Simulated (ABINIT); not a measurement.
# Quasiparticle gap of NaFeN (P6_3mc) in ABINIT, part 3 of 3

Aim: the G0W0 gap of NaFeN (P6_3mc) on PBE, step by step.

ABINIT 10.8.3; PBE and many-body steps on it, plane waves. Known limits of the many-body steps: not at the basis limit; mesh may overstate the screening; no spin polarisation; d states lean on the start; coarse k mesh.

So far. Step 3 (Bands along the symmetry lines): The gap is 0.310 eV, as in the run before at this level. Step 4 (Empty states on the mesh, 3×3×1 mesh, 132 bands): On this mesh the gap is 0.586 eV. The earlier step found 0.310 eV, so this mesh misses an edge.

## (5) Screening, 3×3×1 mesh, 120 bands, screening to 130.6 eV

The RPA dielectric matrix is built and inverted for each q.

This step: RPA screening on PBE, plane waves, norm-conserving pseudopotentials.

The input, run.abi:

```
acell 3*1.0 Angstrom
rprim 
  2.979198686698 0.000000000025 0.000000000000
  -1.489599343371 2.580061745589 0.000000000000
  0.000000000000 0.000000000000 9.677590760000
ntypat 3
znucl 11 26 7
natom 6
typat 1 1 2 2 3 3
xred 
  0.666666666667 0.333333333333 0.760690160000
  0.333333333333 0.666666666667 0.260690160000
  -0.000000000000 -0.000000000000 0.518166370000
  -0.000000000000 -0.000000000000 0.018166370000
  0.333333333333 0.666666666667 0.565783470000
  0.666666666667 0.333333333333 0.065783470000
pp_dirpath "pseudos"
pseudos "Na.upf, Fe.upf, N.upf"
ecut 41
ngkpt 3 3 1
nshiftk 1
shiftk 0 0 0
kptopt 1
chksymbreak 0
istwfk *1
occopt 1
irdwfk 1
optdriver 3
nband 120
ecuteps 4.8
inclvkb 2
awtr 1
symchi 1
indata_prefix "in"
outdata_prefix "out"
tmpdata_prefix "tmp"
```

Launch:

```sh
$ OMP_NUM_THREADS=1 mpirun -n 4 abinit run.abi > log
```

Numbers of over 12 decimals in the logs are rounded to 6 here.

What it wrote:

```text
.Version 10.8.3 of ABINIT. v10.8.2 released Aug 2026.

 Symmetries : space group P6_3 m c (#186); Bravais hP (primitive hexag.)
[... echo of the input left out ...]
== DATASET  1 ==================================================================
-   mpi_nproc: 4, omp_nthreads: 1 (-1 if OMP is not activated)

--- !DatasetInfo
iteration_state: {dtset: 1, }
dimensions: {natom: 6, nkpt: 3, mband: 120, nsppol: 1, nspinor: 1, nspden: 1, mpw: 6310, }
cutoff_energies: {ecut:  41.0, pawecutdg:  -1.0, }
electrons: {nelect:   6.00000000E+01, charge:   0.00000000E+00, occopt:   1.00000000E+00, tsmear:   1.00000000E-02, }

 SCREENING: Calculation of the susceptibility and dielectric matrices

 Based on a program developped by R.W. Godby, V. Olevano, G. Onida, and L. Reining.
 Incorporated in ABINIT by V. Olevano, G.-M. Rignanese, and M. Torrent.
.Using double precision arithmetic ; gwpc =  8

[... cell and pseudopotentials left out ...]
--------------------------------------------------------------------------------

 ==== K-mesh for the wavefunctions ====
 Number of points in the irreducible wedge :     3
[... list of points left out ...]
 Together with 12 symmetry operations and time-reversal symmetry
 yields     9 points in the full Brillouin Zone.

 ==== Q-mesh for the screening function ====
 Number of points in the irreducible wedge :     3
[... list of points left out ...]
 Together with 12 symmetry operations and time-reversal symmetry
 yields     9 points in the full Brillouin Zone.

 setmesh: FFT mesh size selected  =    20x   20x   72
          total number of points  =        28800

 vcoul_init : cutoff-mode = AUXILIARY_FUNCTION
 q-points for optical limit:   1
     1)      0.000010    0.000020    0.000030

- screening: taking advantage of time-reversal symmetry
- Maximum band index for partially occupied states nbvw = 30
- Remaining bands to be divided among processors   nbcw = 90
- Number of bands treated by each node ~22

 Number of electrons calculated from density =   60.0000; Expected =   60.0000
 average of density, n =  0.119525
 r_s =    1.2594
 omega_plasma =   33.3491 [eV]

 calculating chi0 at frequencies [eV] :
  1    0.000000E+00    0.000000E+00
  2    0.000000E+00    3.334913E+01

--------------------------------------------------------------------------------
  q-point number  1        q = ( 0.000000, 0.000000, 0.000000) [r.l.u.]
--------------------------------------------------------------------------------
[... chi0 elements left out ...]
 For q-point:  0.000010 0.000020 0.000030
  dielectric constant =  54.6680
  dielectric constant without local fields =  57.7034

  Average fulfillment of the sum rule on Im[epsilon] for q-point    1 :     46.87  [%]
[... wings left out ...]
  q-point number  2        q = ( 0.333333, 0.000000, 0.000000) [r.l.u.]
--------------------------------------------------------------------------------
[... chi0 elements left out ...]
  Average fulfillment of the sum rule on Im[epsilon] for q-point    2 :     45.76  [%]

 [... 1 further q-points ...]
```

It took 14 s on 4 MPI ranks of Arm Neoverse V2, shared host; peak memory 0.78 GiB.

This step gave:

| Item | Value |
| --- | --- |
| ε∞ with local fields, on this mesh, along the program's q direction | 54.67 |
| the same without local fields | 57.70 |
| plasma frequency | 33.35 eV |
| plane waves in the screening matrix | 265 |

Local fields lower ε∞ by 5 %. On a Γ-centred mesh this coarse the value itself is usually too large, while a short band sum pulls it down.

## (6) Self-energy, 3×3×1 mesh, 120 bands, screening to 130.6 eV

The self-energy is evaluated for the states that the input lists, and the levels follow from it, in one-shot runs by the linearised quasiparticle equation.

This step: G0W0 on PBE, plane waves, norm-conserving pseudopotentials.

run.abi: that of step 5 with these lines changed.

```diff
@@ -27,8 +27,19 @@
 irdwfk 1
-optdriver 3
+optdriver 4
 nband 120
+gwcalctyp 0
+ecutsigx 41
+symsigma 1
+nkptgw 3
+kptgw 
+  0.3333333333 0.0000000000 0.0000000000
+  0.3333333333 0.3333333333 0.0000000000
+  0.0000000000 0.0000000000 0.0000000000
+bdgw 
+  29 32
+  29 32
+  29 32
 ecuteps 4.8
-inclvkb 2
-awtr 1
-symchi 1
+irdscr 1
+ppmodel 1
 indata_prefix "in"
```

What it wrote:

```text
.Version 10.8.3 of ABINIT. v10.8.2 released Aug 2026.

 Symmetries : space group P6_3 m c (#186); Bravais hP (primitive hexag.)
[... echo of the input left out ...]
== DATASET  1 ==================================================================
-   mpi_nproc: 4, omp_nthreads: 1 (-1 if OMP is not activated)

--- !DatasetInfo
iteration_state: {dtset: 1, }
dimensions: {natom: 6, nkpt: 3, mband: 120, nsppol: 1, nspinor: 1, nspden: 1, mpw: 6310, }
cutoff_energies: {ecut:  41.0, pawecutdg:  -1.0, }
electrons: {nelect:   6.00000000E+01, charge:   0.00000000E+00, occopt:   1.00000000E+00, tsmear:   1.00000000E-02, }

 SIGMA: Calculation of the GW corrections

 Based on a program developped by R.W. Godby, V. Olevano, G. Onida, and L. Reining.
 Incorporated in ABINIT by V. Olevano, G.-M. Rignanese, and M. Torrent.
.Using double precision arithmetic ; gwpc =  8

[... cell and pseudopotentials left out ...]
--------------------------------------------------------------------------------

 ==== K-mesh for the wavefunctions ====
 Number of points in the irreducible wedge :     3
[... list of points left out ...]
 Together with 12 symmetry operations and time-reversal symmetry
 yields     9 points in the full Brillouin Zone.

 ==== Q-mesh for screening function ====
 Number of points in the irreducible wedge :     3
[... list of points left out ...]
 Together with 12 symmetry operations and time-reversal symmetry
 yields     9 points in the full Brillouin Zone.

 vcoul_init : cutoff-mode = AUXILIARY_FUNCTION
 q-points for optical limit:   1
     1)      0.000010    0.000020    0.000030
 setmesh: FFT mesh size selected  =    30x   30x  108
          total number of points  =        97200

 Number of electrons calculated from density =   60.0000; Expected =   60.0000
 average of density, n =  0.119525
 r_s =    1.2594
 omega_plasma =   33.3491 [eV]

 === KS Band Gaps ===
  >>>> For spin  1
   Minimum direct gap =   0.6488 [eV], located at k-point      :   0.3333  0.3333  0.0000
   Fundamental gap    =   0.5861 [eV], Top of valence bands at :   0.3333  0.0000  0.0000
                                       Bottom of conduction at :   0.3333  0.3333  0.0000
 SIGMA fundamental parameters:
 PLASMON POLE MODEL  1
 number of plane-waves for SigmaX                 6287
 number of plane-waves for SigmaC and W            265
 number of plane-waves for wavefunctions          6287
 number of bands                                   120
 number of independent spin polarizations            1
 number of spinorial components                      1
 number of k-points in IBZ                           3
 number of q-points in IBZ                           3
 number of symmetry operations                      12
 number of k-points in BZ                            9
 number of q-points in BZ                            9
 number of frequencies for dSigma/dE                 9
 frequency step for dSigma/dE [eV]                0.25
 number of omega for Sigma on real axis              0
 max omega for Sigma on real axis  [eV]           0.00
 zcut for avoiding poles [eV]                     0.10

 EPSILON^-1 parameters (SCR file):
 dimension of the eps^-1 matrix on file            265
 dimension of the eps^-1 matrix used               265
 number of plane-waves for wavefunctions          6287
 number of bands                                   120
 number of q-points in IBZ                           3
 number of frequencies                               2
 number of real frequencies                          1
 number of imag frequencies                          1

 matrix elements of self-energy operator (all in [eV])

 Perturbative Calculation

--- !SelfEnergy_ee
iteration_state: {dtset: 1, }
kpoint     : [   0.333,    0.000,    0.000, ]
spin       : 1
KS_gap     :    1.449
QP_gap     :    1.720
Delta_QP_KS:    0.271
data: !SigmaeeData |
     Band     E0 <VxcDFT>   SigX SigC(E0)      Z dSigC/dE  Sig(E)    E-E0       E
       29   6.196 -21.567 -23.961   3.283   0.720  -0.389 -20.928   0.639   6.836
       30   6.501 -22.992 -24.852   2.937   0.715  -0.398 -22.222   0.770   7.271
       31   7.950 -23.846 -19.777  -2.609   0.713  -0.402 -22.805   1.041   8.991
       32   8.172 -24.848 -20.756  -2.501   0.709  -0.411 -23.721   1.127   9.300

--- !SelfEnergy_ee
iteration_state: {dtset: 1, }
kpoint     : [   0.333,    0.333,    0.000, ]
spin       : 1
KS_gap     :    0.649
QP_gap     :    1.066
Delta_QP_KS:    0.418
data: !SigmaeeData |
     Band     E0 <VxcDFT>   SigX SigC(E0)      Z dSigC/dE  Sig(E)    E-E0       E
       29   6.438 -24.431 -27.944   4.725   0.701  -0.426 -23.580   0.850   7.289
       30   6.438 -24.431 -27.944   4.725   0.701  -0.426 -23.580   0.850   7.289
       31   7.087 -26.403 -21.690  -2.900   0.699  -0.430 -25.135   1.268   8.355
       32   7.087 -26.403 -21.690  -2.900   0.699  -0.430 -25.135   1.268   8.355

--- !SelfEnergy_ee
iteration_state: {dtset: 1, }
kpoint     : [   0.000,    0.000,    0.000, ]
spin       : 1
KS_gap     :    2.449
QP_gap     :    2.357
Delta_QP_KS:   -0.092
data: !SigmaeeData |
     Band     E0 <VxcDFT>   SigX SigC(E0)      Z dSigC/dE  Sig(E)    E-E0       E
       29   6.157 -27.306 -31.487   5.790   0.682  -0.465 -26.208   1.098   7.255
       30   6.157 -27.306 -31.487   5.790   0.682  -0.465 -26.208   1.098   7.255
       31   8.606 -22.943 -19.386  -2.169   0.725  -0.379 -21.937   1.006   9.612
       32   9.320 -16.608 -12.111  -3.632   0.749  -0.334 -15.960   0.648   9.968

 New Fermi energy :        2.830144E-01 Ha ,    7.701214E+00 eV

 === QP Band Gaps ===
  >>>> For spin  1
   Minimum direct gap =   1.0664 [eV], located at k-point      :   0.3333  0.3333  0.0000
   Fundamental gap    =   1.0664 [eV], Top of valence bands at :   0.3333  0.3333  0.0000
                                       Bottom of conduction at :   0.3333  0.3333  0.0000

== END DATASET(S) ==============================================================
================================================================================

 -outvars: echo values of variables after computation  --------
           etotal      0.0000000000E+00
            nband         120
             nkpt           3
          spgroup         186
 [... the other variables as echoed above ...]

 Calculation completed.
```

Elapsed: 8.6 s, on 4 MPI ranks; peak memory 0.66 GiB.

Numbers from this step:

```
G0W0 gap on the points computed              : 1.066 eV
starting gap on the mesh                     : 0.5861 eV
k of the valence top                         : 0.3333, 0.3333, 0
k of the conduction bottom                   : 0.3333, 0.3333, 0
Z at the valence top                         : 0.701
Z at the conduction bottom                   : 0.699
least direct G0W0 gap on the computed points : 1.066 eV
```

The gap on the mesh goes from 0.59 eV to 1.07 eV, a correction of +0.48 eV. The start differs from the 0.31 eV found before because the two sample other k points.

Limits: finite bands, cutoff and mesh; no spin polarisation; d states lean on the start; coarse k mesh. v1 is the top filled band, c1 the lowest empty one. Levels before and after the correction, in eV, zero at the valence-band top of each column:

```tsv
	conduction bottom	valence top
Kohn-Sham	0.59	0.00
G0W0	1.07	0.00
```

```tsv
	level	energy (eV)
Kohn-Sham	(0.333 0.333 0) v2-v1	-0.063
Kohn-Sham	(0.333 0.333 0) c1-c2	0.586
G0W0	(0.333 0.333 0) v2-v1	0.000
G0W0	(0.333 0.333 0) c1-c2	1.066
```

## (7) Where the time went

Times are wall times on the hardware named with each run, good to a factor of about two.

```tsv
step	time	share	memory (GiB)
ground state	38 s	21 %	0.41
bands along the symmetry lines	98 s	54 %	0.56
empty states on the mesh	22 s	12 %	0.29
screening	14 s	7 %	0.78
self-energy	8.6 s	5 %	0.66
```

## (8) Outcome

```yaml
pbe_gap: 0.31 eV, indirect
g0w0_gap_on_the_mesh: 1.07 eV
g0w0_gap_over_the_zone_rigid_shift: 0.79 eV
gw_settings: 3×3×1 mesh, 120 bands, screening to 130.6 eV, Godby-Needs plasmon pole
known_limits: not at the basis limit; mesh may overstate the screening; no spin polarisation; d states lean on the start; coarse k mesh
```

G0W0 moves the gap on the mesh from 0.59 eV to 1.07 eV (+0.48 eV), with Z of 0.70 and 0.70 at the edges. The mesh misses the band edges by 0.28 eV in all; a rigid shift gives 0.79 eV for the zone. Local fields lower the RPA ε∞ on this mesh from 57.70 to 54.67; a Γ-centred mesh this coarse tends to raise both, most where the direct gap is narrow, while a short band sum lowers them. The dearest step here is «bands along the symmetry lines». Bands and cutoff are finite, so the gap is not at the basis limit. The miss can reach some tenths of an eV and take either sign; the mesh is an error of its own. A denser mesh or path gives a starting gap of 0.31 eV: the GW mesh misses a band edge, so its gaps are not the fundamental one. The 3×3×1 mesh is coarse for this cell, which bears on the long-range parts of exchange and screening. The RPA ε∞ on this mesh reaches over 25; with a narrow direct gap a coarse mesh can overstate it, and the correction is then too small. The runs have no spin polarisation. For a closed low-spin shell that is the natural state; where a d or f shell is open it is a constraint, and the gap is then not the crystal's own. With d states at the gap, one-shot GW leans hard on its start.

[Paths, hosts, dates, memory and timing lines, banners, echoed tables and standing remarks are left out of the program output.]

[Logs are printed without paths, hosts, clocks, repeated set-up lines and the standing remarks that a program may print on its own settings, such as how far it seeks lower states.]

[Runs of the session that timed out or met a known fault of the program may be left out.]

[Hosts, paths, dates, database ids (printed as entryN), source tags and the programs' standing remarks are cut or masked in the printed files.]

[G0W0 gaps are taken among the corrected bands and points alone; a level outside them can change the order at an edge.]

[Where the unnamed code stands beside ABINIT at settings called matched, ABINIT's density can come from a denser mesh and the files from another edition; pairs whose starting gaps differed by over 0.03 eV were left out, so agreement reads better than it is.]
